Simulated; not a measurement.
# Cu_i (void) (+1) in a 54-atom cell of SiC (F-43m), part 2 of 2

Aim: the structure, spin and electronic states of Cu_i (void) in SiC (F-43m) with charge +1. The model is a cell of 54 host atoms with 1 Cu put in.

Plane-wave PAW DFT, r2SCAN; relaxation and single points of a defect supercell at fixed charge in a uniform background.

So far: The starting structure; Relaxing the atoms, r2SCAN.

### Step 3. Single point on the relaxed structure

Level of this step: plane-wave PAW DFT, r2SCAN; single point of a charged defect supercell on the structure relaxed with r2SCAN; PAW set soft_1.

This run also reports how far each state near the gap is spread.

Input file qp1.point/input.yaml:

```yaml
crystal:
  checkpoint: "../qp1.relax.run"
  host: checkpoint
total_charge: 1
basis:
  ecutwfc: 500
  xc_grid: 2
hamiltonian:
  xc: r2scan
  pseudopotentials: { kind: paw, paw: { folder: soft_1 } }
kpoints:
  mp_grid: { grid: [2, 2, 2], shift: [0.5, 0.5, 0.5] }
scf:
  occupations: { method: fixed }
  max_iter: 60
output:
  forces: true
  eigenvalues: true
  charged_corrections:
    epsilon: 7.06
    static_epsilon: 10.43
    defect_position: [0.25, 0.25, 0.916667]
  eigenstates: { localisation: true }
  populations: true
  band_densities: [{ bands: [v1, v1] }, { bands: [c1, c1] }]
  write_density: true
  write_potential: true
  volumetric_format: npy
  elf: true
checkpoint:
  read: "../qp1.relax.run"
  write: "../qp1.point.run"
  compress: false
  write_wavefunctions: false
  write_every: 100000
```

Started as:

```
$ dft run input.yaml --threads 4 --pin off --max-ram 7536MiB --backend cpu --events-out ev --progress --plain --runs-dir out
```

Numbers of over 12 decimals in the logs are rounded to 6 here.

Log:

```text
[...]
crystal.checkpoint: the structure is that of <dir>, a `relax` run, at its step 6: its result, under r2scan at a charge of 1 e; 55 atoms read, 0 with a starting moment; crystal.structure_sha256 for this input is
[...]
Crystal: 55 atoms, lattice volume = 558.142 Å³
Basis set: ecut = 500 eV, 14163 PW (Γ), exchange–correlation on 144×144×144 points (8 copies of the dense FFT grid, shifted against one another)
Bands: 172, of which v1, the nominal top of the filled ones, is band 117 counted from 1 (116 counted from 0)
Symmetry: 1 space group operations
[...]
k-points: 4 of 8 (time reversal used)
[...]
SCF iter   1: F=—  HF=-30701.727969 eV  |F-HF|=—  |Δ(HF+E_count)|=         —  Δρ=4.84e-6  dr2=8.86e-8  dr2_τ=1.77e-9  ethr=1.20e-10  ⟨swp⟩=3.0  Hψ=1489  notcnv=0
[...]
SCF iter   2: F=-30701.727969 eV  HF=-30701.727969 eV  |F-HF|=8.78e-8  |Δ(HF+E_count)|=   1.79e-9  Δρ=4.45e-6  dr2=6.48e-8  dr2_τ=1.42e-9  ethr=3.79e-11  ⟨swp⟩=10.8  Hψ=4359  notcnv=0
SCF 1 converged in 2 iterations: F = -30701.727969 eV  dr2 = 6.48e-8
[...]
SCF converged after 2 iterations
Free energy (F): -30701.727969 eV
[...]
Internal energy: -30701.727969 eV  (E = F + TS)
E sigma→0 (E₀):  -30701.727969 eV
Fermi energy:    10.052357 eV
[...]
--- Forces (eV/Å), atoms counted from 1 ---
  atom   1  Si    -0.00521070     0.00101839    -0.00036615
  atom   2  C      0.00629072    -0.00552333    -0.00033763
  [... 4 atoms left out ...]
  atom   7  Si    -0.00762476    -0.00543338    -0.00474454
  atom   8  C      0.00563672     0.00411156     0.00363729
  [... 10 atoms left out ...]
  atom  19  Si    -0.01054341    -0.00118227    -0.00287945
  atom  20  C      0.00957145     0.00373150     0.00857892
  [... 3 atoms left out ...]
  atom  24  C      0.00241377    -0.00105111     0.00102883
  atom  25  Si    -0.00675808     0.00049321     0.00049025
  [... 3 atoms left out ...]
  atom  29  Si    -0.00976801    -0.00394145    -0.00374286
  atom  30  C      0.00774513     0.00791404     0.00329160
  [... 24 atoms left out ...]
  atom  55  Cu     0.00725392     0.00483279     0.00360267
  max |Σ_I F_I| component: 4.97e-3 eV/Å
--- Charged-cell corrections in eV (Makov–Payne, q = +1.000 e, ε = 7.060 of the electrons, 10.430 with the ions) ---
[...]
E_corr1          = +0.357746  (monopole, q²α_M/2εL)
  F Makov-Payne    = n/a  (the rows are of the electrons' constant alone; dft place-levels tells what screens the charge)
[...]
--- Band table (eV) ---
[...]
[... further k-points left out ...]
--- Löwdin populations: 55 sites ---
  site symbol       q [e]
     0     Si      2.9397
     1      C      4.9549
  [... 4 atoms left out ...]
     6     Si      3.0684
     7      C      4.9548
  [... 10 atoms left out ...]
    18     Si      3.0682
    19      C      4.9550
  [... 3 atoms left out ...]
    23      C      4.9551
    24     Si      3.0685
  [... 3 atoms left out ...]
    28     Si      3.0683
    29      C      4.9550
  [... 24 atoms left out ...]
    54     Cu     17.9781
  spilling = 0.009776 (of n_electrons = 234.000000)
--- Band densities, each state counted as filled ---
  window                                       electrons  max residual (eV)  cut levels
  bands: [v1, v1]                               2.000000             1.6e-9           0
  bands: [c1, c1]                               2.000000             1.2e-4           1
```

The job ended after 31 s (4 threads of Arm Neoverse V1, shared host; peak memory 2.5 GiB).

From eigenstates.tsv, first k-point; energies on the run's zero. The participation number counts the atoms that a state is spread over, of 55; bands count from 0.

```csv
spin,band,energy (eV),occupation,participation,largest share on,share
both,111,9.097,2.00,39.6,C52,0.05
both,112,9.098,2.00,39.5,C52,0.05
both,113,9.630,2.00,39.5,C34,0.04
both,114,9.632,2.00,39.6,C42,0.04
both,115,9.988,2.00,9.4,Cu55,0.27
both,116,9.989,2.00,9.4,Cu55,0.27
both,117,12.513,0.00,49.6,Si7,0.03
both,118,12.514,0.00,49.6,Si19,0.03
both,119,12.589,0.00,49.4,Cu55,0.04
both,120,13.291,0.00,47.8,Si19,0.04
both,121,13.292,0.00,47.8,Si7,0.04
```

Under r2SCAN at the first k-point of a 2×2×2 shifted mesh, the highest filled state is spread over 9 of 55 atoms, and the lowest empty one, 2.52 eV above it, is spread over 50 of 55 atoms.

Löwdin populations of the atoms near the centre, and their excess over far atoms of the same element, which can also hold differences between inequivalent host sites (the log counts sites from 0):

```csv
atom,distance from the centre (Å),electrons,excess
Cu55,0.01,17.978,-
Si19,2.06,3.068,0.146
Si25,2.06,3.068,0.147
Si7,2.07,3.068,0.147
Si29,2.07,3.068,0.147
C20,2.20,4.955,-0.012
C2,2.21,4.955,-0.012
C24,2.21,4.955,-0.012
```

Smooth density of the highest filled band in the ac plane at fractional y = 0.250, through the centre, with atoms of Cu within 0.45 Å of it.

Ten steps, logarithmic in the rise over the least value, from '_' (0.0 Å⁻³) to '@' (1.7 Å⁻³), each cell a mean:
```
________::++**==..__________________________________
________..##@@%%==__________________________________
__________==%%%%++__________________________________
____________--==--..________________________________
____________________________________________________
____________________________________________________
____________________________________________________
____________________..______________________________
____________________________________________________
____________________________________________________
____________________________________________________
____________________________________________________
____________________________________________________
____________________________________________________
____________________________________________________
____________________________________________________
____________________________________________________
____________________________________________________
____________________________________________________
____________________________________________________
____________________________________________________
________________....________________________________
....____________......______________________________
....____......____....______________________________
```
Columns run along a (9.2 Å), rows up along c (9.2 Å). Atoms in or near the plane, at fractional coordinates: Cu at (0.25, 0.92).

Smooth density of the lowest empty band in the ac plane at fractional y = 0.250, through the centre, with atoms of Cu within 0.45 Å of it.

Ten steps, logarithmic in the rise over the least value, from '0' (0.000 Å⁻³) to '9' (0.058 Å⁻³), each cell a mean:
```
53454564443566666543456666
54344798443456666543456666
54234488543245666543245666
53213444443123555542124555
53101345543101345532002455
43101234442111234431011234
21233343322333333212333333
32445555432455555423444555
53455666654566666543455555
54345666654466666543455565
53234566654345666543245555
43113455553234566542124555
43101245542002456542002345
42101233432111234431011234
21223343322333344312333343
32344555433455555423555555
53355566543455556544566666
54345666653455666543456666
54234566653245566543346666
53113456653124555542135666
53101345653102355542013566
43111234543212234432012345
22333333322344443322234444
32444444423555555423455565
```
Columns run along a (9.2 Å), rows up along c (9.2 Å). Atoms in or near the plane, at fractional coordinates: Cu at (0.25, 0.92).

Electrostatic potential energy in the ac plane at fractional y = 0.250, through the centre, with atoms of Cu within 0.45 Å of it. With pseudopotentials it is smooth inside the atoms' cores, unlike the true potential.

Ten even steps from '_' (-22 eV) to '@' (13 eV), each cell a mean:
```
**++****..______++**++**##%%@@@@%%**----**%%@@@@%%##
%%%%%%##::______..**%%%%%%@@@@@@@@%%######%%@@@@@@@@
@@@@@@@@**________==%%@@@@@@@@@@@@@@@@@@@@@@@@@@@@@@
@@@@@@@@@@**::____==%%@@@@@@@@@@@@@@@@@@@@@@@@@@@@@@
%%@@@@@@@@@@##++++##%%@@@@@@@@%%##%%%%@@@@@@@@@@%%##
==**%%@@@@@@%%##****%%@@@@@@@@%%++==++%%@@@@@@@@##==
__::**%%@@@@@@##==--++%%@@@@@@%%==....==%%@@@@@@##--
..__--##@@@@@@##==....++%%@@@@%%**::__..**%%@@@@%%++
++--==##%%@@@@%%**--::==##@@@@@@%%**----**%%@@@@@@##
%%####%%@@@@@@@@%%##****##%%@@@@@@%%######%%@@@@@@@@
@@@@@@@@@@@@@@@@@@@@%%%%%%@@@@@@@@@@@@@@@@@@@@@@@@@@
@@@@@@@@@@@@@@@@@@@@@@@@@@@@@@@@@@@@@@@@@@@@@@@@@@@@
%%@@@@@@@@@@%%%%##%%@@@@@@@@@@%%####%%@@@@@@@@@@%%##
==**%%@@@@@@%%**====##@@@@@@@@%%++==++##@@@@@@@@##==
__..**%%@@@@%%++..__--##@@@@@@%%==____==%%@@@@@@##--
..__--##@@@@@@##--____++%%@@@@%%**::__..**%%@@@@%%++
++--==##%%@@@@%%##==--++##@@@@@@%%**----**%%@@@@@@%%
%%####%%@@@@@@@@%%%%####%%@@@@@@@@%%######%%@@@@@@@@
@@@@@@@@@@@@@@@@@@@@@@@@@@@@@@@@@@@@@@@@@@@@@@@@@@@@
@@@@@@@@@@@@@@@@%%@@@@@@@@@@@@@@@@@@@@@@@@@@@@@@%%@@
%%@@@@@@@@@@@@%%####%%@@@@@@@@%%##%%%%@@@@@@@@%%####
++##@@@@@@@@%%##++==**%%@@@@@@%%++==++%%@@@@@@%%**==
..==##%%%%%%%%##==..::**%%@@@@%%==____==%%@@@@%%**::
..::**##==::--**++::..==##@@@@%%**..__..**%%@@@@##==
```
Columns run along a (9.2 Å; values clipped at the 3rd and 97th percentile), rows up along c (9.2 Å). Atoms in or near the plane, at fractional coordinates: Cu at (0.25, 0.92).

From the caveats of place-levels on the r2SCAN run of this state at a 2×2×2 shifted mesh, each cut to its opening words:

- charge +1: it parts from the run at its places by a charge that spreads by about 3 Å along one vector (1.3 Å or more is wide), by its potential at epsilon 7.06, taken for [...]
- charge +1: its alignment with the host at atomic sites is doubtful: the mean over the far sites moves by -0.1384 eV from their farther parts to their nearer, more than [...]

### Step 4. Outcome

| Item | Value |
| --- | --- |
| charge | +1 |
| total moment | none, the run has no spin polarisation |
| energy gained in the first finished relaxation of this state as set up | 4.43 eV, from the start as set up |
| largest displacement from the places given at the start | 0.18 Å |
| neighbours of Cu55 | Si 2.07, Si 2.07, Si 2.07, Si 2.07, C 2.21, C 2.21, C 2.21, C 2.21, C 2.21, C 2.21 Å |
| highest filled state at the first k-point | spread over 9 of 55 atoms |
| lowest empty state at the first k-point | 2.52 eV above it, spread over 50 of 55 atoms |

In words: At charge +1 the cell relaxes by 4.43 eV from its start (a figure that depends in part on that start) in its first finished relaxation; after the last one (r2SCAN) atoms stand up to 0.18 Å from the places given at the start; at the first k-point the highest filled state is spread over 9 of 55 atoms and the lowest empty one lies 2.52 eV above it. place-levels (r2SCAN) holds charge +1 at 0 μB, and puts (+2/+1) at 0.00 eV (with band filling) and (+1/0) at 1.76 eV (with band filling) above the valence top, with a gap of 1.71 eV. The energy fell by 4.425 eV from the randomly displaced start; against the sites as typed, Si29 ends farthest off, by 0.18 Å, once the mean shift is taken out. Against a neutral run at the same places, place-levels reads the difference in charge as wide (3.02 Å where it is widest against the cell, wide from 1.31 Å); the carrier so read can be that of either run. What this leaves open: r2SCAN makes the gap too small and tends to spread out bound carriers.

[Logs are printed without paths, hosts, clocks, repeated set-up lines and the standing remarks that a program may print on its own settings, such as how far it seeks lower states.]

[Hosts, paths, dates, database ids (printed as entryN), source tags and the programs' standing remarks are cut or masked in the printed files.]

[A defect's name tells the site on which it was built; relaxed atoms can leave that site.]

[For some hosts the program warned that the k-mesh of the response run may be too coarse for force constants and the static dielectric constant; such warnings are not shown here.]
